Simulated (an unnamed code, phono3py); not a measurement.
# CeO2 (Fm-3m): solver, mesh and scattering choices in phono3py, part 4 of 5

Aim: with force constants in hand, see how mesh, solver, isotopes and boundaries change the conductivity of CeO2.

What experiment has found for this phase:
- thermal conductivity 10.8 W/m/K near room temperature (given in “Predicting the lattice thermal conductivity of solids by solving the Boltzmann transport equation: AFLOW - AAPL an automated, accurate and efficient framework”, 2017, arXiv:1611.05481)

The unnamed code and phono3py 4.10.0; DFT PBEsol, scalar-relativistic, plane waves, PAW; PAW set soft_1 (the session's first sound run).

So far, κ at 300 K (W/m/K): step 3 (relaxation-time solution) 15.6; step 12 (boundary mean free path 10 micrometre) 15.5; step 13 (boundary mean free path 100 micrometre) 15.5; step 14 (q-mesh of the transport sums 15×15×15, solver LBTE) 15.3; step 15 (solver RTA with coherences (SMM19)) 16.0.

### Step 16. Gaussian smearing, third order supercell 3×3×3, supercell 6×6×6

Level of this step: DFT PBEsol, scalar-relativistic, plane waves, PAW; PAW set soft_1; phono3py on the unnamed code's force constants (phono3py).

A Gaussian replaces the tetrahedron method for energy conservation; its width must match the mesh.

File phono3py.yaml:

```yaml
phono3py:
  version: "4.10.0"
  frequency_unit_conversion_factor: 15.633302
  symmetry_tolerance: 1.00000e-05

physical_unit:
  atomic_mass: "AMU"
  length: "angstrom"

space_group:
  type: "Fm-3m"
  number: 225
  Hall_symbol: "-F 4 2 3"

primitive_matrix:
- [  1.000000000000000,  0.000000000000000,  0.000000000000000 ]
- [  0.000000000000000,  1.000000000000000,  0.000000000000000 ]
- [  0.000000000000000,  0.000000000000000,  1.000000000000000 ]

supercell_matrix:
- [   3,   0,   0 ]
- [   0,   3,   0 ]
- [   0,   0,   3 ]

# [primitive_cell block left out]
unit_cell:
  lattice:
  - [     0.000000000000000,     2.699286924200000,     2.699286924200000 ] # a
  - [     2.699286924200000,     0.000000000000000,     2.699286924200000 ] # b
  - [     2.699286924200000,     2.699286924200000,     0.000000000000000 ] # c
  points:
  - symbol: Ce # 1
    coordinates: [  0.000000000000000,  0.000000000000000,  0.000000000000000 ]
    mass: 140.116000
    reduced_to: 1
  - symbol: O # 2
    coordinates: [  0.250000000000000,  0.250000000000000,  0.250000000000000 ]
    mass: 15.999000
    reduced_to: 2
  - symbol: O # 3
    coordinates: [  0.750000000000000,  0.750000000000000,  0.750000000000000 ]
    mass: 15.999000
    reduced_to: 3

# [supercell block left out]
phonon_supercell_matrix:
- [   6,   0,   0 ]
- [   0,   6,   0 ]
- [   0,   0,   6 ]

# [phonon_primitive_cell block left out]
# [phonon_supercell block left out]
nac:
  born_effective_charge:
  - # 1 (Ce)
    - [  5.766628302692746,  0.000000000000000,  0.000000000000000 ]
    - [  0.000000000000000,  5.766628302692746,  0.000000000000000 ]
    - [  0.000000000000000,  0.000000000000000,  5.766628302692746 ]
  - # 2 (O)
    - [ -2.883314151346373,  0.000000000000000,  0.000000000000000 ]
    - [  0.000000000000000, -2.883314151346373,  0.000000000000000 ]
    - [  0.000000000000000,  0.000000000000000, -2.883314151346373 ]
  - # 3 (O)
    - [ -2.883314151346373,  0.000000000000000,  0.000000000000000 ]
    - [  0.000000000000000, -2.883314151346373,  0.000000000000000 ]
    - [  0.000000000000000,  0.000000000000000, -2.883314151346373 ]
  dielectric_constant:
    - [  7.840627509700767,  0.000000000000000,  0.000000000000000 ]
    - [  0.000000000000000,  7.840627509700767,  0.000000000000000 ]
    - [  0.000000000000000,  0.000000000000000,  7.840627509700767 ]
  unit_conversion_factor: 14.399645
```

Started as:

```
phono3py phono3py.yaml --mesh 19 19 19 --br --isotope --sigma 0.05 --ts 100 300 600
```

Output:

```text
[banner, memory and clock lines left out]
Rust backend (phonors) using rayon (8 threads).
Running in phono3py.load mode.
Spglib version 2.8.0
----------------------------- General settings -----------------------------
Run mode: conductivity-RTA
HDF5 data compression filter: gzip
Crystal structure was read from "phono3py.yaml".
Supercell (dim): [3 3 3]
Phonon supercell (dim-fc2): [6 6 6]
Primitive matrix:
  [1. 0. 0.]
  [0. 1. 0.]
  [0. 0. 1.]
Spacegroup: Fm-3m (225)
Use -v option to watch primitive cell, unit cell, and supercell structures.
NAC parameters were read from "phono3py.yaml".
fc3 was read from "fc3.hdf5".
fc2 was read from "fc2.hdf5".
----------------------------- Force constants ------------------------------
Max drift of fc3: -0.00000100 (xzy) -0.00000100 (xzy) -0.00000100 (xyz)
Max drift of fc2: -0.00001600 (xx) -0.00001600 (xx)
--------------------------- Calculation settings ---------------------------
Non-analytical term correction (NAC): True
NAC unit conversion factor:  14.39964
BZ integration: Smearing=0.05
Temperature:  100.0  300.0  600.0
Cutoff frequency: 0.01
Mesh sampling: [ 19 19 19 ]
Generating grid system ... [ 19 19 19 ]
fc3-r2q-transformation over three atoms: True
--------------------------- Phonon calculations ----------------------------
  PRB 50, 13035(R) (1994), PRB 55, 10355 (1997)
  G-cutoff distance: 1.22, Number of G-points: 307, Lambda: 0.36
Running harmonic phonon calculations...
-------------------- Lattice thermal conductivity (RTA) --------------------
Running heat capacity calculations...
Running velocity calculations...
Running isotope scattering calculations sigma=0.05...
======================= Grid point 0 (1/220) =======================
q-point: ( 0.00  0.00  0.00)
Boundary mean free path (millimeter): 1000.000
Mass variance parameters: 2.25e-05 3.36e-05 3.36e-05
Number of triplets: 220
Frequency     group velocity (x, y, z)     |gv|
  -0.008   (   0.000    0.000    0.000)    0.000
  -0.008   (   0.000    0.000    0.000)    0.000
  -0.008   (   0.000    0.000    0.000)    0.000
   8.313   (   0.000    0.000    0.000)    0.000
   8.313   (   0.000    0.000    0.000)    0.000
   8.313   (   0.000    0.000    0.000)    0.000
  12.987   (   0.000    0.000    0.000)    0.000
  12.987   (   0.000    0.000    0.000)    0.000
  12.987   (   0.000    0.000    0.000)    0.000
======================= Grid point 1 (2/220) =======================
q-point: ( 0.05  0.00  0.00)
Boundary mean free path (millimeter): 1000.000
Mass variance parameters: 2.25e-05 3.36e-05 3.36e-05
Number of triplets: 670
Frequency     group velocity (x, y, z)     |gv|
   0.629   ( -21.257   21.257   21.257)   36.818
   0.629   ( -21.257   21.257   21.257)   36.818
   1.027   ( -34.821   34.821   34.821)   60.311
   8.336   (  -1.549    1.549    1.549)    2.683
   8.336   (  -1.549    1.549    1.549)    2.683
  12.956   (   2.086   -2.086   -2.086)    3.613
  12.956   (   2.086   -2.086   -2.086)    3.613
[...]
[217 grid points left out]
======================= Grid point 1647 (220/220) =======================
q-point: (-0.26  0.47  0.21)
Boundary mean free path (millimeter): 1000.000
Mass variance parameters: 2.25e-05 3.36e-05 3.36e-05
Number of triplets: 1810
Frequency     group velocity (x, y, z)     |gv|
[...]
5.748   (  -0.554   27.798   -0.000)   27.804
   5.940   (  12.171  -20.580    0.000)   23.910
   6.056   (  -5.989    2.630    0.000)    6.541
   6.429   ( -20.136   -9.102    0.000)   22.098
  10.548   (   1.099   48.241   -0.000)   48.253
  11.021   (  -2.583  -45.179    0.000)   45.252
  13.850   (   2.460    2.547   -0.000)    3.541
  16.652   (   2.590   -1.619   -0.000)    3.054
=================== End of collection of collisions ===================
----------- Thermal conductivity (W/m-k) for sigma=0.05 -----------
#  T(K)        xx         yy         zz         yz         xz         xy
  100.0      63.468     63.468     63.468     -0.000     -0.000      0.000
  300.0      15.906     15.906     15.906     -0.000     -0.000      0.000
  600.0       7.824      7.824      7.824     -0.000     -0.000      0.000

Thermal conductivity related properties and sigma 0.05
were written into "kappa-m191919-s0.05.hdf5".
Summary of calculation was written in "phono3py.yaml".
```

The job ended after 2.1 min (8 threads of AMD EPYC 7R43, shared host; peak memory 0.17 GiB).

This step gave:

* κ at 300 K: 15.91 W/m/K
* κ xx, yy, zz at 300 K: 15.91, 15.91, 15.91 W/m/K

W/m/K. Kappa, by row:

| T (K) | xx | yy | zz | yz | xz | xy |
| --- | --- | --- | --- | --- | --- | --- |
| 100 | 63.47 | 63.47 | 63.47 | 0 | 0 | 0 |
| 300 | 15.91 | 15.91 | 15.91 | 0 | 0 | 0 |
| 600 | 7.824 | 7.824 | 7.824 | 0 | 0 | 0 |

With a width of 0.05 THz κ at 300 K is 15.9 W/(m K), +2.3 % from the tetrahedron value.

For the κ at 300 K, step 3 gave 15.6 W/m/K; this run, with delta function Gaussian and sigma 0.05 THz, gives 15.9 W/m/K (+2 %).

### Step 17. Gaussian smearing, third order supercell 3×3×3, supercell 6×6×6 (run 2)

A Gaussian replaces the tetrahedron method for energy conservation; its width must match the mesh.

phono3py.yaml is that of step 16.

Started as:

```
phono3py phono3py.yaml --mesh 19 19 19 --br --isotope --sigma 0.2 --ts 100 300 600
```

Output:

```text
[banner, memory and clock lines left out]
Rust backend (phonors) using rayon (8 threads).
Running in phono3py.load mode.
Spglib version 2.8.0
----------------------------- General settings -----------------------------
Run mode: conductivity-RTA
HDF5 data compression filter: gzip
Crystal structure was read from "phono3py.yaml".
Supercell (dim): [3 3 3]
Phonon supercell (dim-fc2): [6 6 6]
Primitive matrix:
  [1. 0. 0.]
  [0. 1. 0.]
  [0. 0. 1.]
Spacegroup: Fm-3m (225)
Use -v option to watch primitive cell, unit cell, and supercell structures.
[...]
13.850   (   2.460    2.547   -0.000)    3.541
  16.652   (   2.590   -1.619   -0.000)    3.054
=================== End of collection of collisions ===================
----------- Thermal conductivity (W/m-k) for sigma=0.2 -----------
#  T(K)        xx         yy         zz         yz         xz         xy
  100.0      61.220     61.220     61.220     -0.000     -0.000      0.000
  300.0      15.378     15.378     15.378     -0.000     -0.000      0.000
  600.0       7.571      7.571      7.571     -0.000     -0.000      0.000

Thermal conductivity related properties and sigma 0.2
were written into "kappa-m191919-s0.2.hdf5".
Summary of calculation was written in "phono3py.yaml".
```

The job ended after 2.1 min (8 threads; peak memory 0.17 GiB; 15 min of CPU time).

This step gave:

| Quantity | Value |
| --- | --- |
| κ at 300 K | 15.38 W/m/K |
| κ xx, yy, zz at 300 K | 15.38, 15.38, 15.38 W/m/K |

W/m/K. Kappa, by row:

```csv
T (K),xx,yy,zz,yz,xz,xy
100,61.22,61.22,61.22,0,0,0
300,15.38,15.38,15.38,0,0,0
600,7.571,7.571,7.571,0,0,0
```

With a width of 0.2 THz κ at 300 K is 15.4 W/(m K), -1.1 % from the tetrahedron value.

For the κ at 300 K, step 16 gave 15.9 W/m/K; this run, with sigma 0.2 THz, gives 15.4 W/m/K (-3 %).

### Step 18. Two-phonon phase space, third order supercell 3×3×3, supercell 6×6×6

The two-phonon density of states counts the channels open to a mode, without matrix elements.

phono3py.yaml is that of step 17.

Started as:

```
phono3py phono3py.yaml --mesh 23 23 23 --jdos --gp 0 --num-freq-points 80
```

Output:

```text
[banner, memory and clock lines left out]
Rust backend (phonors) using rayon (8 threads).
Running in phono3py.load mode.
Spglib version 2.8.0
----------------------------- General settings -----------------------------
Run mode: jdos
HDF5 data compression filter: gzip
Crystal structure was read from "phono3py.yaml".
Supercell (dim): [3 3 3]
Phonon supercell (dim-fc2): [6 6 6]
Primitive matrix:
  [1. 0. 0.]
  [0. 1. 0.]
  [0. 0. 1.]
Spacegroup: Fm-3m (225)
Use -v option to watch primitive cell, unit cell, and supercell structures.
NAC parameters were read from "phono3py.yaml".
fc3 was read from "fc3.hdf5".
fc2 was read from "fc2.hdf5".
----------------------------- Force constants ------------------------------
Max drift of fc3: -0.00000100 (xzy) -0.00000100 (xzy) -0.00000100 (xyz)
Max drift of fc2: -0.00001600 (xx) -0.00001600 (xx)
--------------------------- Calculation settings ---------------------------
Non-analytical term correction (NAC): True
NAC unit conversion factor:  14.39964
BZ integration: Tetrahedron-method
Cutoff frequency: 0.01
Number of frequency sampling points: 80
Mesh sampling: [ 23 23 23 ]
Generating grid system ... [ 23 23 23 ]
  PRB 50, 13035(R) (1994), PRB 55, 10355 (1997)
  G-cutoff distance: 1.22, Number of G-points: 307, Lambda: 0.36
--------------------------------- Joint DOS ---------------------------------
Running harmonic phonon calculations...
======================= Grid point 0 (1/1) =======================
q-point: ( 0.00  0.00  0.00)
Number of triplets: 364
Frequency
  -0.008
  -0.008
  -0.008
   8.313
   8.313
   8.313
  12.987
  12.987
  12.987
Tetrahedron method is used.
Calculations at 80 frequency points are divided into 8 batches.
1/8: [ 1  2  3  4  5  6  7  8  9 10]
2/8: [11 12 13 14 15 16 17 18 19 20]
3/8: [21 22 23 24 25 26 27 28 29 30]
4/8: [31 32 33 34 35 36 37 38 39 40]
5/8: [41 42 43 44 45 46 47 48 49 50]
6/8: [51 52 53 54 55 56 57 58 59 60]
7/8: [61 62 63 64 65 66 67 68 69 70]
8/8: [71 72 73 74 75 76 77 78 79 80]
JDOS is written into "jdos-m232323-g0.dat".
```

Elapsed: 8.9 s, on 8 threads; peak memory 0.19 GiB; 12 s of CPU time.

Joint density of states at Gamma against frequency; read off at these points:

```csv
frequency (THz),absorption class (1/THz),decay class (1/THz)
0.0,0,0
0.9,7.39,0.00414
1.7,6.39,0.0283
2.2,8.35,0.0438
3.0,9.29,0.0903
3.5,7.49,0.123
4.8,7.33,0.265
6.5,6.62,0.767
8.3,3.89,1.25
9.6,5.13,2.89
10.0,3.46,2.26
11.3,1.65,3.62
12.6,3.47,3.86
13.1,1.71,4.05
14.8,0.0718,4.94
16.6,0,5.14
17.9,0,3.60
19.6,0,4.32
21.4,0,6.07
23.1,0,2.85
24.4,0,2.99
26.1,0,3.02
27.9,0,1.04
29.6,0,1.36
30.9,0,0.101
32.7,0,0.362
34.4,0,0
```

The most distinct maxima of the joint density of states at Gamma (absorption class) lie at 3.0, 9.6 and 12.6 THz, the highest at 3.05 THz.

### Step 19. Without the dipole term, third order supercell 3×3×3, supercell 6×6×6

Dropping the dipole term tests how much its part of the interpolation matters for κ.

phono3py.yaml is that of step 18.

Started as:

```
phono3py phono3py.yaml --mesh 19 19 19 --br --isotope --nonac --ts 100 300 600
```

Output:

```text
Rust backend (phonors) using rayon (8 threads).
Running in phono3py.load mode.
Spglib version 2.8.0
----------------------------- General settings -----------------------------
Run mode: conductivity-RTA
HDF5 data compression filter: gzip
Crystal structure was read from "phono3py.yaml".
Supercell (dim): [3 3 3]
Phonon supercell (dim-fc2): [6 6 6]
Primitive matrix:
  [1. 0. 0.]
  [0. 1. 0.]
  [0. 0. 1.]
Spacegroup: Fm-3m (225)
Use -v option to watch primitive cell, unit cell, and supercell structures.
fc3 was read from "fc3.hdf5".
fc2 was read from "fc2.hdf5".
----------------------------- Force constants ------------------------------
Max drift of fc3: -0.00000100 (xzy) -0.00000100 (xzy) -0.00000100 (xyz)
Max drift of fc2: -0.00001600 (xx) -0.00001600 (xx)
--------------------------- Calculation settings ---------------------------
BZ integration: Tetrahedron-method
Temperature:  100.0  300.0  600.0
Cutoff frequency: 0.01
Mesh sampling: [ 19 19 19 ]
Generating grid system ... [ 19 19 19 ]
fc3-r2q-transformation over three atoms: True
--------------------------- Phonon calculations ----------------------------
Running harmonic phonon calculations...
-------------------- Lattice thermal conductivity (RTA) --------------------
Running heat capacity calculations...
Running velocity calculations...
Running isotope scattering calculations with tetrahedron method...
======================= Grid point 0 (1/220) =======================
q-point: ( 0.00  0.00  0.00)
Boundary mean free path (millimeter): 1000.000
Mass variance parameters: 2.25e-05 3.36e-05 3.36e-05
Number of triplets: 220
Frequency     group velocity (x, y, z)     |gv|
  -0.008   (   0.000    0.000    0.000)    0.000
  -0.008   (   0.000    0.000    0.000)    0.000
  -0.008   (   0.000    0.000    0.000)    0.000
   8.313   (   0.000    0.000    0.000)    0.000
   8.313   (   0.000    0.000    0.000)    0.000
   8.313   (   0.000    0.000    0.000)    0.000
  12.987   (   0.000    0.000    0.000)    0.000
  12.987   (   0.000    0.000    0.000)    0.000
  12.987   (   0.000    0.000    0.000)    0.000
======================= Grid point 1 (2/220) =======================
q-point: ( 0.05  0.00  0.00)
Boundary mean free path (millimeter): 1000.000
Mass variance parameters: 2.25e-05 3.36e-05 3.36e-05
Number of triplets: 670
Frequency     group velocity (x, y, z)     |gv|
   0.635   ( -21.359   21.359   21.359)   36.995
   0.635   ( -21.359   21.359   21.359)   36.995
   1.022   ( -34.632   34.632   34.632)   59.984
   8.360   (  -2.878    2.878    2.878)    4.985
   8.360   (  -2.878    2.878    2.878)    4.985
   9.988   ( -97.992   97.992   97.992)  169.728
  12.958   (   2.023   -2.023   -2.023)    3.503
[...]
[217 grid points left out]
======================= Grid point 1647 (220/220) =======================
q-point: (-0.26  0.47  0.21)
Boundary mean free path (millimeter): 1000.000
Mass variance parameters: 2.25e-05 3.36e-05 3.36e-05
Number of triplets: 1810
Frequency     group velocity (x, y, z)     |gv|
[...]
5.735   (  -0.736   28.411   -0.000)   28.420
   5.938   (  12.096  -22.678    0.000)   25.703
   6.078   (  -5.154    4.369   -0.000)    6.756
   6.450   ( -19.696   -8.514    0.000)   21.457
  10.574   (   0.929   48.774   -0.000)   48.783
  11.043   (  -1.536  -44.891    0.000)   44.918
  13.806   (   2.128    2.305   -0.000)    3.138
  16.616   (   2.391   -2.064    0.000)    3.159
=================== End of collection of collisions ===================
----------- Thermal conductivity (W/m-k) with tetrahedron method -----------
#  T(K)        xx         yy         zz         yz         xz         xy
  100.0      62.436     62.436     62.436     -0.000     -0.000      0.000
  300.0      15.825     15.825     15.825     -0.000     -0.000      0.000
  600.0       7.837      7.837      7.837     -0.000     -0.000      0.000

Thermal conductivity related properties were written into
"kappa-m191919.hdf5".
Summary of calculation was written in "phono3py.yaml".
```

Run time: 2.1 min. Hardware: 8 threads; peak memory 0.17 GiB; 15 min of CPU time.

This step gave:

- κ at 300 K: 15.83 W/m/K
- κ xx, yy, zz at 300 K: 15.83, 15.83, 15.83 W/m/K

W/m/K. Kappa, by row:

| T (K) | xx | yy | zz | yz | xz | xy |
| --- | --- | --- | --- | --- | --- | --- |
| 100 | 62.44 | 62.44 | 62.44 | 0 | 0 | 0 |
| 300 | 15.83 | 15.83 | 15.83 | 0 | 0 | 0 |
| 600 | 7.837 | 7.837 | 7.837 | 0 | 0 | 0 |

κ at 300 K goes from 15.6 to 15.8 W/(m K). Only the interpolation between the solved wavevectors changes, and the fewer these are, the more it matters.

(Part 4 of 5 ends here.)

[Logs are printed without paths, hosts, clocks, repeated set-up lines and the standing remarks that a program may print on its own settings, such as how far it seeks lower states.]

[Hosts, paths, dates, database ids (printed as entryN), source tags and the programs' standing remarks are cut or masked in the printed files.]

[A step with changed settings may run another functional than the one named; its input shows which.]
